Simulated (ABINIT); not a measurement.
# A GW chain in ABINIT: TlBr (Pm-3m), part 3 of 3

Wanted: ground state, empty states, screening and self-energy for TlBr (Pm-3m).

ABINIT 10.8.3; PBE and many-body steps on it, plane waves. Known limits of the many-body steps: not at the basis limit; no spin-orbit coupling; coarse k mesh.

So far. Step 4 (Empty states on the mesh, 4×4×4 mesh, 361 bands): On this mesh the gap is 1.862 eV. Step 5 (Screening, 4×4×4 mesh, 353 bands, screening to 228.6 eV): Local fields lower ε∞ by 14 %. On a Γ-centred mesh this coarse the value itself is usually too large, while a short band sum pulls it down.

## Step 6: Self-energy, 4×4×4 mesh, 353 bands, screening to 228.6 eV

The self-energy is evaluated for the states that the input lists, and the levels follow from it, in one-shot runs by the linearised quasiparticle equation.

This step: G0W0 on PBE, plane waves, norm-conserving pseudopotentials.

Contents of run.abi:

```
acell 3*1.0 Angstrom
rprim 
  3.980000000000 0.000000000000 0.000000000000
  0.000000000000 3.980000000000 0.000000000000
  0.000000000000 0.000000000000 3.980000000000
ntypat 2
znucl 81 35
natom 2
typat 1 2
xred 
  0.000000000000 0.000000000000 0.000000000000
  0.500000000000 0.500000000000 0.500000000000
pp_dirpath "pseudos"
pseudos "Tl.upf, Br.upf"
ecut 34
ngkpt 4 4 4
nshiftk 1
shiftk 0 0 0
kptopt 1
chksymbreak 0
istwfk *1
occopt 1
irdwfk 1
optdriver 4
nband 353
gwcalctyp 0
ecutsigx 34
symsigma 1
nkptgw 2
kptgw 
  0.5000000000 0.0000000000 0.0000000000
  0.0000000000 0.0000000000 0.0000000000
bdgw 
  17 22
  17 21
ecuteps 8.4
irdscr 1
ppmodel 1
indata_prefix "in"
outdata_prefix "out"
tmpdata_prefix "tmp"
```

Run with:

```
$ OMP_NUM_THREADS=1 mpirun -n 8 abinit run.abi > log
```

Numbers of over 12 decimals in the logs are rounded to 6 here.

Output:

```text
.Version 10.8.3 of ABINIT. v10.8.2 released Aug 2026.

 Symmetries : space group Pm -3 m (#221); Bravais cP (primitive cubic)
[... echo of the input left out ...]
== DATASET  1 ==================================================================
-   mpi_nproc: 8, omp_nthreads: 1 (-1 if OMP is not activated)

--- !DatasetInfo
iteration_state: {dtset: 1, }
dimensions: {natom: 2, nkpt: 10, mband: 353, nsppol: 1, nspinor: 1, nspden: 1, mpw: 4068, }
cutoff_energies: {ecut:  34.0, pawecutdg:  -1.0, }
electrons: {nelect:   3.80000000E+01, charge:   0.00000000E+00, occopt:   1.00000000E+00, tsmear:   1.00000000E-02, }

 SIGMA: Calculation of the GW corrections

 Based on a program developped by R.W. Godby, V. Olevano, G. Onida, and L. Reining.
 Incorporated in ABINIT by V. Olevano, G.-M. Rignanese, and M. Torrent.
.Using double precision arithmetic ; gwpc =  8

[... cell and pseudopotentials left out ...]
--------------------------------------------------------------------------------

 ==== K-mesh for the wavefunctions ====
 Number of points in the irreducible wedge :    10
[... list of points left out ...]
 Together with 48 symmetry operations and time-reversal symmetry
 yields    64 points in the full Brillouin Zone.

 ==== Q-mesh for screening function ====
 Number of points in the irreducible wedge :    10
[... list of points left out ...]
 Together with 48 symmetry operations and time-reversal symmetry
 yields    64 points in the full Brillouin Zone.

 vcoul_init : cutoff-mode = AUXILIARY_FUNCTION
 q-points for optical limit:   1
     1)      0.000010    0.000020    0.000030
 setmesh: FFT mesh size selected  =    40x   40x   40
          total number of points  =        64000

 Number of electrons calculated from density =   38.0000; Expected =   38.0000
 average of density, n =  0.089318
 r_s =    1.3878
 omega_plasma =   28.8287 [eV]

 === KS Band Gaps ===
  >>>> For spin  1
   Minimum direct gap =   1.8625 [eV], located at k-point      :   0.5000  0.0000  0.0000
   Fundamental gap    =   1.8625 [eV], Top of valence bands at :   0.5000  0.0000  0.0000
                                       Bottom of conduction at :   0.5000  0.0000  0.0000
 SIGMA fundamental parameters:
 PLASMON POLE MODEL  1
 number of plane-waves for SigmaX                 3959
 number of plane-waves for SigmaC and W            485
 number of plane-waves for wavefunctions          3959
 number of bands                                   353
 number of independent spin polarizations            1
 number of spinorial components                      1
 number of k-points in IBZ                          10
 number of q-points in IBZ                          10
 number of symmetry operations                      48
 number of k-points in BZ                           64
 number of q-points in BZ                           64
 number of frequencies for dSigma/dE                 9
 frequency step for dSigma/dE [eV]                0.25
 number of omega for Sigma on real axis              0
 max omega for Sigma on real axis  [eV]           0.00
 zcut for avoiding poles [eV]                     0.10

 EPSILON^-1 parameters (SCR file):
 dimension of the eps^-1 matrix on file            485
 dimension of the eps^-1 matrix used               485
 number of plane-waves for wavefunctions          3959
 number of bands                                   353
 number of q-points in IBZ                          10
 number of frequencies                               2
 number of real frequencies                          1
 number of imag frequencies                          1

 matrix elements of self-energy operator (all in [eV])

 Perturbative Calculation

--- !SelfEnergy_ee
iteration_state: {dtset: 1, }
kpoint     : [   0.500,    0.000,    0.000, ]
spin       : 1
KS_gap     :    1.862
QP_gap     :    3.541
Delta_QP_KS:    1.679
data: !SigmaeeData |
     Band     E0 <VxcDFT>   SigX SigC(E0)      Z dSigC/dE  Sig(E)    E-E0       E
       17   3.024 -14.779 -19.802   2.507   0.794  -0.259 -16.778  -1.999   1.025
       18   3.024 -14.779 -19.802   2.507   0.794  -0.259 -16.778  -1.999   1.025
       19   3.826 -14.940 -18.381   1.360   0.806  -0.240 -16.619  -1.679   2.147
       20   5.688  -9.447  -6.169  -3.279   0.832  -0.202  -9.447  -0.000   5.688
       21   9.598 -10.016  -5.523  -4.005   0.824  -0.213  -9.614   0.402  10.000
       22   9.598 -10.016  -5.523  -4.005   0.824  -0.213  -9.614   0.402  10.000

--- !SelfEnergy_ee
iteration_state: {dtset: 1, }
kpoint     : [   0.000,    0.000,    0.000, ]
spin       : 1
KS_gap     :    8.321
QP_gap     :   10.419
Delta_QP_KS:    2.098
data: !SigmaeeData |
     Band     E0 <VxcDFT>   SigX SigC(E0)      Z dSigC/dE  Sig(E)    E-E0       E
       17   2.525 -13.885 -18.874   2.538   0.793  -0.261 -15.829  -1.943   0.581
       18   2.525 -13.885 -18.874   2.538   0.793  -0.261 -15.829  -1.943   0.581
       19   2.525 -13.885 -18.874   2.538   0.793  -0.261 -15.829  -1.943   0.581
       20  10.846  -8.544  -4.214  -4.143   0.827  -0.209  -8.389   0.155  11.000
       21  10.846  -8.544  -4.214  -4.143   0.827  -0.209  -8.389   0.155  11.000

== END DATASET(S) ==============================================================
================================================================================

 -outvars: echo values of variables after computation  --------
           etotal      0.0000000000E+00
            nband         353
             nkpt          10
          spgroup         221
 [... the other variables as echoed above ...]

 Calculation completed.
```

It took 69 s on 8 MPI ranks of Intel Xeon Platinum 8488C (Sapphire Rapids), shared host; peak memory 3.7 GiB; 9.1 min of CPU time.

Numbers from this step:

| Item | Value |
| --- | --- |
| G0W0 gap on the points computed | 3.541 eV |
| starting gap on the mesh | 1.862 eV |
| k of the valence top | 0.5, 0, 0 |
| k of the conduction bottom | 0.5, 0, 0 |
| Z at the valence top | 0.806 |
| Z at the conduction bottom | 0.832 |
| least direct G0W0 gap on the computed points | 3.541 eV |

The gap on the mesh goes from 1.86 eV to 3.54 eV, a correction of +1.68 eV.

Limits: finite bands, cutoff and mesh; no spin-orbit coupling; coarse k mesh. v1 is the top filled band, c1 the lowest empty one. The levels before and after the correction (eV, zero at the valence-band top of each column):

|  | conduction bottom | valence top |
| --- | --- | --- |
| Kohn-Sham | 1.86 | 0.00 |
| G0W0 | 3.54 | 0.00 |

|  | level | energy (eV) |
| --- | --- | --- |
| Kohn-Sham | (0.5 0 0) v3-v2 | -0.802 |
| Kohn-Sham | (0.5 0 0) v1 | 0.000 |
| Kohn-Sham | (0.5 0 0) c1 | 1.862 |
| Kohn-Sham | (0.5 0 0) c2-c3 | 5.772 |
| G0W0 | (0.5 0 0) v3-v2 | -1.122 |
| G0W0 | (0.5 0 0) v1 | 0.000 |
| G0W0 | (0.5 0 0) c1 | 3.541 |
| G0W0 | (0.5 0 0) c2-c3 | 7.853 |

## Step 7: Where the time went

Times are wall times on 8 MPI ranks of Intel Xeon Platinum 8488C (Sapphire Rapids), shared host, good to a factor of about two.

| step | time | share | memory (GiB) |
| --- | --- | --- | --- |
| ground state | 11 s | 3 % | 0.64 |
| bands along the symmetry lines | 12 s | 4 % | 0.62 |
| empty states on the mesh | 76 s | 23 % | 7.5 |
| screening | 2.8 min | 50 % | 3.4 |
| self-energy | 69 s | 20 % | 3.7 |

## Step 8: Summary of results

| Property | Result |
| --- | --- |
| PBE gap | 1.86 eV, direct |
| G0W0 gap on the mesh | 3.54 eV |
| GW settings | 4×4×4 mesh, 353 bands, screening to 228.6 eV, Godby-Needs plasmon pole |
| known limits | not at the basis limit; no spin-orbit coupling; coarse k mesh |

In words: G0W0 moves the gap on the mesh from 1.86 eV to 3.54 eV (+1.68 eV), with Z of 0.81 and 0.83 at the edges. Local fields lower the RPA ε∞ on this mesh from 7.55 to 6.53; a Γ-centred mesh this coarse tends to raise both, most where the direct gap is narrow, while a short band sum lowers them. Only 2 of the mesh's irreducible points were corrected, so a valley elsewhere could overtake. The dearest step here is «screening». Bands and cutoff are finite, so the gap is not at the basis limit. The miss can reach some tenths of an eV and take either sign; the mesh is an error of its own. In the G0W0 run levels were corrected at 2 k points alone, so a gap called «on the mesh» is the least over those, and an edge elsewhere would be missed. The 4×4×4 mesh is coarse for this cell, which bears on the long-range parts of exchange and screening. Where an edge is built on 6p states of lead, bismuth or thallium, scalar-relativistic gaps usually stand too wide, by a few tenths to over one eV. The many-body steps are scalar-relativistic: spin-orbit coupling is not in them.

[Paths, hosts, dates, memory and timing lines, banners, echoed tables and standing remarks are left out of the program output.]

[Logs are printed without paths, hosts, clocks, repeated set-up lines and the standing remarks that a program may print on its own settings, such as how far it seeks lower states.]

[Runs of the session that timed out or met a known fault of the program may be left out.]

[Hosts, paths, dates, database ids (printed as entryN), source tags and the programs' standing remarks are cut or masked in the printed files.]

[G0W0 gaps are taken among the corrected bands and points alone; a level outside them can change the order at an edge.]

[Where the unnamed code stands beside ABINIT at settings called matched, ABINIT's density can come from a denser mesh and the files from another edition; pairs whose starting gaps differed by over 0.03 eV were left out, so agreement reads better than it is.]
